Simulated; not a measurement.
# Mg (P6_3/mmc, 2 atoms in the cell) under uniaxial strain along c, part 2 of 2

Wanted: the shifts of the zone-centre modes of Mg (P6_3/mmc, 2 atoms in the cell) with strain.

DFT LDA, scalar-relativistic, plane waves, PAW; PAW set soft_1.

So far. Step 3 (Tight relaxation): The forces vanish by symmetry and the pressure is -0.001 GPa, within the tolerances set. The cell now holds 21.60 Å³/atom.

### 4. Modes at rest

The force constants come from the linear response of the density to a displacement.

The modes at rest are the reference of the series.

Contents of input.yaml:

```yaml
crystal:
  lattice:
    - [3.1486847694, 0.0, 0.0]
    - [-1.5743423847, 2.7268409988, 0.0]
    - [0.0, 0.0, 5.0315838005]
  atoms:
    - { symbol: Mg, position: [0.3333333333, 0.6666666667, 0.25] }
    - { symbol: Mg, position: [0.6666666667, 0.3333333333, 0.75] }
kpoints:
  mp_grid: { grid: [15, 15, 8] }
hamiltonian:
  xc: lda
  pseudopotentials: { kind: paw, paw: { folder: soft_1 }, xc_functional: pbe }
scf:
  occupations: { method: methfessel_paxton, width: 0.2 }
output:
  eigenvalues: true
phonons:
  method: dfpt
```

Run with:

```
$ dft run input.yaml --threads 4 --pin off --max-ram 10240MiB --backend cpu --events-out ev --progress --plain --runs-dir out
```

Numbers of over 12 decimals in the logs are rounded to 6 here.

What it wrote:

```text
zone centre: on kpoints.mp_grid the ground state, and the responses unless they are solved on pairs of k-points, stand on 320 of the mesh's 1800 k-points, reduced under 4 symmetry operations, with k and −k counted as one. Each operation leaves every solved displacement unchanged or reverses it
[...]
Crystal: 2 atoms, lattice volume = 43.201 Å³
Basis set: ecut = 420 eV, 845 PW (Γ), exchange–correlation on 48×48×72 points (8 copies of the dense FFT grid, shifted against one another)
Bands: 14, of which v1, the nominal top of the filled ones, is band 10 counted from 1 (9 counted from 0)
Symmetry: 24 space group operations
k-points: 320 of 1800 (irreducible under 4 space group operations, time reversal used)
[...]
SCF iter   1: F=—  HF=-3803.257954 eV  |F-HF|=—  |Δ(HF+E_count)|=         —  Δρ=1.50e-2  dr2=1.08e-1  ethr=3.10e-3  ⟨swp⟩=5.0  Hψ=22559  notcnv=0
[...]
SCF iter   7: F=-3803.208489 eV  HF=-3803.208489 eV  |F-HF|=9.09e-13  |Δ(HF+E_count)|=  4.55e-13  S|Δr|=    0.00e0  Δρ=4.73e-9  dr2=9.28e-15  ethr=1.00e-12  ⟨swp⟩=6.0  Hψ=21114  notcnv=0
SCF 1 converged in 7 iterations: F = -3803.208489 eV  dr2 = 9.28e-15
[...]
DFPT response loops at Γ: preconditioner auto → Kerker (q_TF=auto, 2.400 Å⁻¹) (partly filled bands, converged f_vac=0.000); β = 1.00, the filter's whole step (`scf.mixing.beta` (0.50) is not read by the response loops under this deck's `scf.mixing.preconditioner`; to damp them name `kerker` or `kerker_dos`, under which they read `scf.mixing.beta`, and type it under 1.00, their step now; both keys bind the ground state too); Broyden in place of MSR1
SCF converged after 7 iterations
[...]
Free energy (F): -3803.208489 eV
[...]
Internal energy: -3803.206762 eV  (E = F + TS)
E sigma→0 (E₀):  -3803.208057 eV
Entropy (-TS):   -0.001727 eV (-0.864 meV/atom)
Fermi energy:    5.916512 eV
[...]
--- Band table (eV; the first three rows and the last of 320) ---
  k-point 0: bands = [... 6 lower, -36.7402, -36.7402, -1.2586, 4.2664, 4.8013, 16.9878, 16.9878, 17.1161]
  k-point 1: bands = [... 6 lower, -36.7405, -36.7405, -1.1653, 3.1831, 6.0424, 17.0597, 17.0597, 17.1763]
  k-point 2: bands = [... 6 lower, -36.7412, -36.7412, -0.8858, 2.0329, 7.6661, 15.4988, 17.2667, 17.2667]
  k-point 319: bands = [... 6 lower, -36.7484, -36.7484, 3.4342, 3.4342, 8.4232, 8.4232, 9.9333, 9.9333]
--- Phonons (Γ-DFPT): 2 representative perturbations + reference, on 320 of 1800 k-points (Σ response iterations 6) ---
  k mesh reduced under 4 symmetry operations, with k and −k counted as one. Each operation leaves every solved displacement unchanged or reverses it
  ASR residual: 2.661e-6 → 0.000e0 eV/Å²; symmetrization residual: 8.107e-13 eV/Å²
  ASR residual per site (eV/Å²): 2.66e-6 2.66e-6
  Γ frequencies (cm⁻¹): 0.00 0.00 0.00 133.13 133.13 260.89
  non-analytic LO–TO correction: not included (Born effective charges unavailable; polar crystals: no LO–TO splitting at Γ)
```

Elapsed: 22 s, on 4 threads of Intel Xeon at 2.50GHz (Skylake/Cascade Lake), shared host; peak memory 0.71 GiB.

Reading the cycles: dr2 is the Hartree energy of the density residual (eV), the measure of convergence; HF is the Harris–Foulkes estimate of the energy, which meets the free energy F at convergence.

Numbers from this step:

| Quantity | Value |
| --- | --- |
| sum-rule residual before enforcement | 2.66e-6 eV/Å² |
| point group | 6/mmm |
| highest optical mode at the zone centre (no LO-TO term) | 260.9 cm⁻¹ |
| lowest optical zone-centre mode | 133.1 cm⁻¹ |

Patterns of degenerate modes are one choice out of their space. Modes at Γ:

| mode | frequency (cm⁻¹) | symmetry |
| --- | --- | --- |
| 1 | 0.0 | acoustic |
| 2 | 0.0 | acoustic |
| 3 | 0.0 | acoustic |
| 4 | 133.1 | E2g |
| 5 | 133.1 | E2g |
| 6 | 260.9 | B1g |

Displacements in mode 5 (133.1 cm⁻¹), the largest set to 1:
```
Mg1  1.00  0.00  0.00
Mg2 -1.00  0.00  0.00
```

Displacements in mode 6 (260.9 cm⁻¹), the largest set to 1:
```
Mg1  0.00  0.00 -1.00
Mg2  0.00  0.00  1.00
```

Before it was imposed, the acoustic sum rule was missed by 2.7e-6 eV/Å². Small misses are needed for a sound result but don't prove that mesh and cutoff are converged. The lowest optical mode is real, 133 cm⁻¹.

### 5. Relaxation of a member: uniaxial strain of +4 % along c

The cell takes a uniaxial strain of +4 % along c. The strained length and the angles are held, while the rest of the cell and the atoms relax.

input.yaml, the sections that differ from step 4:

```yaml
crystal:
  lattice:
    - [3.1265995953, 0.0, 0.0]
    - [-1.5632997976, 2.707714677, 0.0]
    - [0.0, 0.0, 5.2328471525]
  atoms:
    - { symbol: Mg, position: [0.3333333326, 0.6666666674, 0.25] }
    - { symbol: Mg, position: [0.6666666674, 0.3333333326, 0.75] }
output:
  forces: true
  stress: true
  eigenvalues: true
relax:
  adjacent_minimum: "off"
  f_tol: 0.001
  max_steps: 60
  cell: { stress_tol: 0.01, fix: [c, angles] }
# kpoints, hamiltonian, scf: as in step 4
# phonons: removed
```

What it wrote:

```text
[...]
k-point 319: bands = [... 6 lower, -36.9448, -36.9448, 4.3033, 4.3033, 5.7650, 5.7650, 13.7673, 13.7673]
--- Relaxed structure (3 steps of the walk, 3 accepted, 1 SCFs on fresh bases) ---
[...]
cell:  # Å, volume = 44.0701 Å³
    - [3.118442, -2.879221351595683e-11, 0]
    - [-1.559221, 2.700650, 0]
    - [0, 0, 5.2328471525]
  atoms:
    - { symbol: Mg, position: [0.333333, 0.666667, 0.25] }
    - { symbol: Mg, position: [0.666667, 0.333333, 0.75] }
[key lines of the parts left out:]
SCF converged after 4 iterations
Free energy (F): -3803.195950 eV
Fermi energy:    5.749086 eV
P = ⅓ Tr σ = -0.6912 GPa (-6.912 kbar)
```

Elapsed: 18 s, on 4 threads; peak memory 0.49 GiB.

Step by step:

| step | energy less that of the first step (eV) | largest force component (eV/Å) | pressure (GPa) | volume (Å³) |
| --- | --- | --- | --- | --- |
| 1 | 0.0000 | 0.0000 | -0.89 | 44.30 |
| 2 | -0.0002 | 0.0000 | -0.74 | 44.13 |
| 3 | -0.0002 | 0.0000 | -0.69 | 44.07 |
| 4* | -0.0002 | 0.0000 | -0.69 | 44.07 |

Relaxation steps marked * repeat the geometry before them on a plane-wave basis chosen anew for their cell, so energy and pressure can jump there.

| conventional cell, symmetrised | before | after | change |
| --- | --- | --- | --- |
| a (Å) | 3.127 | 3.118 | -0.3 % |
| b (Å) | 3.127 | 3.118 | -0.3 % |
| c (Å) | 5.233 | 5.233 | -0.0 % |
| volume (Å³/atom) | 22.15 | 22.04 | -0.5 % |

The relaxed structure:

```cif
data_structure
_symmetry_space_group_name_H-M 'P 1'
_symmetry_Int_Tables_number 1
_cell_length_a 3.1184
_cell_length_b 3.1184
_cell_length_c 5.2328
_cell_angle_alpha 90.000
_cell_angle_beta 90.000
_cell_angle_gamma 120.000
_cell_volume 44.07
loop_
_atom_site_label
_atom_site_type_symbol
_atom_site_fract_x
_atom_site_fract_y
_atom_site_fract_z
_atom_site_occupancy
Mg1 Mg 0.33333 0.66667 0.25000 1
Mg2 Mg 0.66667 0.33333 0.75000 1
```

This step gave:

| Property | Result |
| --- | --- |
| pressure | -0.6912 GPa |
| volume per atom | 22.04 Å³ |

The forces vanish by symmetry.

The cell shrank by 0.5 % in volume.

### 6. Zone-centre modes of the member: uniaxial strain of +4 % along c

The zone-centre modes follow for uniaxial strain of +4 % along c.

input.yaml, the sections that differ from step 5:

```yaml
crystal:
  lattice:
    - [3.1184423488, 0.0, 0.0]
    - [-1.5592211744, 2.7006502943, 0.0]
    - [0.0, 0.0, 5.2328471525]
  atoms:
    - { symbol: Mg, position: [0.3333333324, 0.6666666676, 0.25] }
    - { symbol: Mg, position: [0.6666666676, 0.3333333324, 0.75] }
output:
  eigenvalues: true
phonons:
  method: dfpt
# kpoints, hamiltonian, scf: as in step 5
# relax: removed
```

What it wrote:

```text
[...]
Crystal: 2 atoms, lattice volume = 44.070 Å³
Basis set: ecut = 420 eV, 881 PW (Γ), exchange–correlation on 48×48×72 points (8 copies of the dense FFT grid, shifted against one another)
Bands: 14, of which v1, the nominal top of the filled ones, is band 10 counted from 1 (9 counted from 0)
Symmetry: 24 space group operations
k-points: 320 of 1800 (irreducible under 4 space group operations, time reversal used)
[...]
SCF iter   1: F=—  HF=-3803.244255 eV  |F-HF|=—  |Δ(HF+E_count)|=         —  Δρ=1.48e-2  dr2=1.07e-1  ethr=3.10e-3  ⟨swp⟩=5.0  Hψ=22627  notcnv=0
[...]
SCF iter   7: F=-3803.195951 eV  HF=-3803.195951 eV  |F-HF|=9.09e-13  |Δ(HF+E_count)|=  5.91e-12  S|Δr|=    0.00e0  Δρ=5.90e-9  dr2=8.05e-15  ethr=1.00e-12  ⟨swp⟩=6.0  Hψ=21150  notcnv=0
SCF 1 converged in 7 iterations: F = -3803.195951 eV  dr2 = 8.05e-15
[...]
SCF converged after 7 iterations
[...]
Free energy (F): -3803.195951 eV
[...]
Internal energy: -3803.194326 eV  (E = F + TS)
E sigma→0 (E₀):  -3803.195544 eV
Entropy (-TS):   -0.001625 eV (-0.813 meV/atom)
Fermi energy:    5.749086 eV
[...]
--- Band table (eV; the first three rows and the last of 320) ---
  k-point 0: bands = [... 6 lower, -36.9345, -36.9345, -1.3397, 3.8776, 4.1701, 17.2276, 17.2276, 17.4371]
  k-point 1: bands = [... 6 lower, -36.9347, -36.9347, -1.2534, 2.7851, 5.4106, 16.2759, 17.2924, 17.2924]
  k-point 2: bands = [... 6 lower, -36.9352, -36.9352, -0.9951, 1.7108, 6.9288, 14.2960, 17.4783, 17.4783]
  k-point 319: bands = [... 6 lower, -36.9457, -36.9457, 3.3106, 3.3106, 8.3951, 8.3951, 9.9112, 9.9112]
[...]
ASR residual: 3.811e-6 → 0.000e0 eV/Å²; symmetrization residual: 9.113e-13 eV/Å²
  ASR residual per site (eV/Å²): 3.81e-6 3.81e-6
  Γ frequencies (cm⁻¹): 0.00 0.00 0.00 118.28 118.28 230.97
[...]
```

Elapsed: 22 s, on 4 threads; peak memory 0.72 GiB; 75 s of CPU time.

Numbers from this step:

```yaml
sum_rule_residual_before_enforcement: 3.81e-6 eV/Å²
highest_optical_mode_at_the_zone_centre_no_lo_to_term: 231.0 cm⁻¹
lowest_optical_zone_centre_mode: 118.3 cm⁻¹
```

Patterns of degenerate modes are one choice out of their space. Modes at Γ:

| mode | frequency (cm⁻¹) | symmetry |
| --- | --- | --- |
| 1 | 0.0 | acoustic |
| 2 | 0.0 | acoustic |
| 3 | 0.0 | acoustic |
| 4 | 118.3 | E2g |
| 5 | 118.3 | E2g |
| 6 | 231.0 | B1g |

The lowest optical mode is real, 118 cm⁻¹, and the highest lies at 231.0 cm⁻¹.

Between step 4 and this run (strain 4 %) the value for the highest optical mode at the zone centre (no LO-TO term) moves from 261 cm⁻¹ to 231 cm⁻¹ (-11 %).

### 7. Relaxation of a member: uniaxial strain of -4 % along c

The cell takes a uniaxial strain of -4 % along c. The strained length and the angles are held, while the rest of the cell and the atoms relax.

input.yaml, the sections that differ from step 6:

```yaml
crystal:
  lattice:
    - [3.1670494353, 0.0, 0.0]
    - [-1.5835247176, 2.742745266, 0.0]
    - [0.0, 0.0, 4.8303204485]
  atoms:
    - { symbol: Mg, position: [0.3333333329, 0.6666666671, 0.25] }
    - { symbol: Mg, position: [0.6666666671, 0.3333333329, 0.75] }
output:
  forces: true
  stress: true
  eigenvalues: true
relax:
  adjacent_minimum: "off"
  f_tol: 0.001
  max_steps: 60
  cell: { stress_tol: 0.01, fix: [c, angles] }
# kpoints, hamiltonian, scf: as in step 6
# phonons: removed
```

What it wrote:

```text
[...]
Crystal: 2 atoms, lattice volume = 41.958 Å³
Basis set: ecut = 420 eV, 809 PW (Γ)
Bands: 14, of which v1, the nominal top of the filled ones, is band 10 counted from 1 (9 counted from 0)
Symmetry: 8 space group operations
k-points: 320 of 1800
[...]
k-point 319: bands = [... 6 lower, -36.5038, -36.5038, 4.5513, 4.5513, 5.9782, 5.9782, 14.0605, 14.0605]
--- Relaxed structure (3 steps of the walk, 3 accepted, 1 SCFs on fresh bases) ---
[...]
cell:  # Å, volume = 42.1526 Å³
    - [3.174378, -2.8934310217276285e-11, 0]
    - [-1.587189, 2.749092, 0]
    - [0, 0, 4.8303204485]
  atoms:
    - { symbol: Mg, position: [0.333333, 0.666667, 0.25] }
    - { symbol: Mg, position: [0.666667, 0.333333, 0.75] }
[key lines of the parts left out:]
SCF converged after 5 iterations
Free energy (F): -3803.189871 eV
Fermi energy:    6.115793 eV
P = ⅓ Tr σ = 1.1990 GPa (11.990 kbar)
```

The job ended after 17 s (4 threads; peak memory 0.49 GiB).

Step by step:

| step | energy less that of the first step (eV) | largest force component (eV/Å) | pressure (GPa) | volume (Å³) |
| --- | --- | --- | --- | --- |
| 1 | 0.0000 | 0.0000 | 1.39 | 41.96 |
| 2 | -0.0001 | 0.0000 | 1.23 | 42.12 |
| 3 | -0.0001 | 0.0000 | 1.20 | 42.15 |
| 4* | -0.0001 | 0.0000 | 1.20 | 42.15 |

Relaxation steps marked * repeat the geometry before them on a plane-wave basis chosen anew for their cell, so energy and pressure can jump there.

| conventional cell, symmetrised | before | after | change |
| --- | --- | --- | --- |
| a (Å) | 3.167 | 3.174 | +0.2 % |
| b (Å) | 3.167 | 3.174 | +0.2 % |
| c (Å) | 4.830 | 4.830 | +0.0 % |
| volume (Å³/atom) | 20.98 | 21.08 | +0.5 % |

Final coordinates:

```xyz
2
Lattice="3.1744 0.0000 0.0000 -1.5872 2.7491 0.0000 0.0000 0.0000 4.8303" Properties=species:S:1:pos:R:3 pbc="T T T"
Mg    0.0000    1.8327    1.2076
Mg    1.5872    0.9164    3.6227
```

This step gave:

```yaml
pressure: 1.199 GPa
volume_per_atom: 21.08 Å³
```

The forces vanish by symmetry.

The cell grew by 0.5 % in volume.

### 8. Zone-centre modes of the member: uniaxial strain of -4 % along c

The zone-centre modes follow for uniaxial strain of -4 % along c.

input.yaml, the sections that differ from step 7:

```yaml
crystal:
  lattice:
    - [3.1743782618, 0.0, 0.0]
    - [-1.5871891309, 2.7490922159, 0.0]
    - [0.0, 0.0, 4.8303204485]
  atoms:
    - { symbol: Mg, position: [0.3333333355, 0.6666666645, 0.25] }
    - { symbol: Mg, position: [0.6666666645, 0.3333333355, 0.75] }
output:
  eigenvalues: true
phonons:
  method: dfpt
# kpoints, hamiltonian, scf: as in step 7
# relax: removed
```

What it wrote:

```text
[...]
Crystal: 2 atoms, lattice volume = 42.153 Å³
Basis set: ecut = 420 eV, 833 PW (Γ), exchange–correlation on 48×48×72 points (8 copies of the dense FFT grid, shifted against one another)
Bands: 14, of which v1, the nominal top of the filled ones, is band 10 counted from 1 (9 counted from 0)
Symmetry: 24 space group operations
k-points: 320 of 1800 (irreducible under 4 space group operations, time reversal used)
[...]
k-point 1: bands = [... 6 lower, -36.4959, -36.4928, -1.0549, 3.6379, 6.7609, 16.8912, 16.8912, 16.9348]
  k-point 2: bands = [... 6 lower, -36.4970, -36.4970, -0.7517, 2.4044, 8.4991, 16.7663, 17.1199, 17.1199]
  k-point 319: bands = [... 6 lower, -36.5009, -36.5009, 3.6014, 3.6014, 8.5050, 8.5050, 10.0168, 10.0168]
[...]
ASR residual: 6.536e-5 → 0.000e0 eV/Å²; symmetrization residual: 3.313e-13 eV/Å²
  ASR residual per site (eV/Å²): 6.54e-5 6.54e-5
  Γ frequencies (cm⁻¹): 0.00 0.00 0.00 149.96 149.96 291.75
[...]
[key lines of the parts left out:]
SCF converged after 8 iterations
Free energy (F): -3803.189872 eV
Fermi energy:    6.115792 eV
```

Elapsed: 22 s, on 4 threads; peak memory 0.71 GiB.

This step gave:

```
sum-rule residual before enforcement                    : 6.54e-5 eV/Å²
highest optical mode at the zone centre (no LO-TO term) : 291.8 cm⁻¹
lowest optical zone-centre mode                         : 150.0 cm⁻¹
```

Patterns of degenerate modes are one choice out of their space. Modes at Γ:

| mode | frequency (cm⁻¹) | symmetry |
| --- | --- | --- |
| 1 | 0.0 | acoustic |
| 2 | 0.0 | acoustic |
| 3 | 0.0 | acoustic |
| 4 | 150.0 | E2g |
| 5 | 150.0 | E2g |
| 6 | 291.8 | B1g |

The lowest optical mode is real, 150 cm⁻¹, and the highest lies at 291.8 cm⁻¹.

Between step 4 and this run (strain -4 %) the value for the highest optical mode at the zone centre (no LO-TO term) moves from 261 cm⁻¹ to 292 cm⁻¹ (+12 %).

### 9. The series together

The members are set side by side, also those not shown above.

Stress is positive in compression; energies are extrapolated to zero smearing, and E0 is that at rest; the edges not held and the atoms are relaxed in each cell; all runs use 15×15×8 k points and Methfessel-Paxton smearing of 0.2 eV. State of the crystal along the series:

| strain (%) | stress along the axis (GPa) | free strain along a (%) | free strain along b (%) | E - E0 (meV/atom) |
| --- | --- | --- | --- | --- |
| -4 | 3.596 | 0.816 | 0.816 | 9.189 |
| -3 | 2.651 | 0.5833 | 0.5833 | 4.942 |
| -2 | 1.653 | 0.3992 | 0.3992 | 2.046 |
| -1 | 0.7481 | 0.212 | 0.212 | 0.5014 |
| 0 | -0.001111 | 0 | 0 | 0 |
| 1 | -0.672 | -0.2193 | -0.2193 | 0.4015 |
| 2 | -1.252 | -0.4505 | -0.4505 | 1.671 |
| 3 | -1.713 | -0.7014 | -0.7014 | 3.679 |
| 4 | -2.075 | -0.9605 | -0.9605 | 6.256 |

Optical modes are counted from below at rest and tracked from member to member by their patterns, and modes that stay within 0.3 cm⁻¹ of each other stand once; labels, where given, are those at rest; the edges not held and the atoms are relaxed in each cell; all runs use 15×15×8 k points and Methfessel-Paxton smearing of 0.2 eV. Optical modes along the series:

| strain (%) | optical mode 1 E2g (cm⁻¹) | optical mode 2 B1g (cm⁻¹) |
| --- | --- | --- |
| -4 | 150 | 291.8 |
| -3 | 145.6 | 284.1 |
| -2 | 141.3 | 276.3 |
| -1 | 137.1 | 268.6 |
| 0 | 133.1 | 260.9 |
| 1 | 129.2 | 253.2 |
| 2 | 125.5 | 245.7 |
| 3 | 121.8 | 238.2 |
| 4 | 118.3 | 231 |

Value and slope at zero strain of a cubic (a lower polynomial where under five rows exist) through the rows within 2 % of rest. Slopes at rest:

| mode | frequency (cm⁻¹) | shift per percent of strain (cm⁻¹) | shift per GPa of compressive stress (cm⁻¹) |
| --- | --- | --- | --- |
| optical mode 1 E2g | 133.1 | -3.95 | 5.61 |
| optical mode 2 B1g | 260.9 | -7.65 | 10.86 |

### 10. What came out

```yaml
members: 9
highest_optical_mode_at_the_zone_centre_no_lo_to_term_at_rest: 260.9 cm⁻¹
young_s_modulus_along_c: 70.5 GPa
optical_mode_1_e2g_shift_per_percent: -3.95 cm⁻¹
optical_mode_2_b1g_shift_per_percent: -7.65 cm⁻¹
```

What this shows: The stress changes by 0.70 GPa for each percent, a Young’s modulus of 70 GPa along c. For each percent the free edge responds with -0.22 %. The fastest shift in the table of slopes is -7.7 cm⁻¹ for each percent (optical mode 2 B1g), or 10.9 cm⁻¹ for each GPa of compressive stress. For small strain, the measured shift of a line that Raman or infrared light can see, divided by its slope, estimates the stress, if the state of stress is of this kind. These are harmonic frequencies at zero temperature: anharmonic shifts, linewidths and thermal expansion are left out. With no gap, or one that is small against the smearing, the frequencies hang on the k mesh and the smearing, most of all near Kohn anomalies. The PAW files were made for PBE; the program adapts parts of them to the functional of the run, but their partial waves stay those of PBE, an approximation that was not tested in this session. Only the zone centre was solved, so an instability at another wavevector cannot show here.

[Logs are printed without paths, hosts, clocks, repeated set-up lines and the standing remarks that a program may print on its own settings, such as how far it seeks lower states.]

[Hosts, paths, dates, database ids (printed as entryN), source tags and the programs' standing remarks are cut or masked in the printed files.]
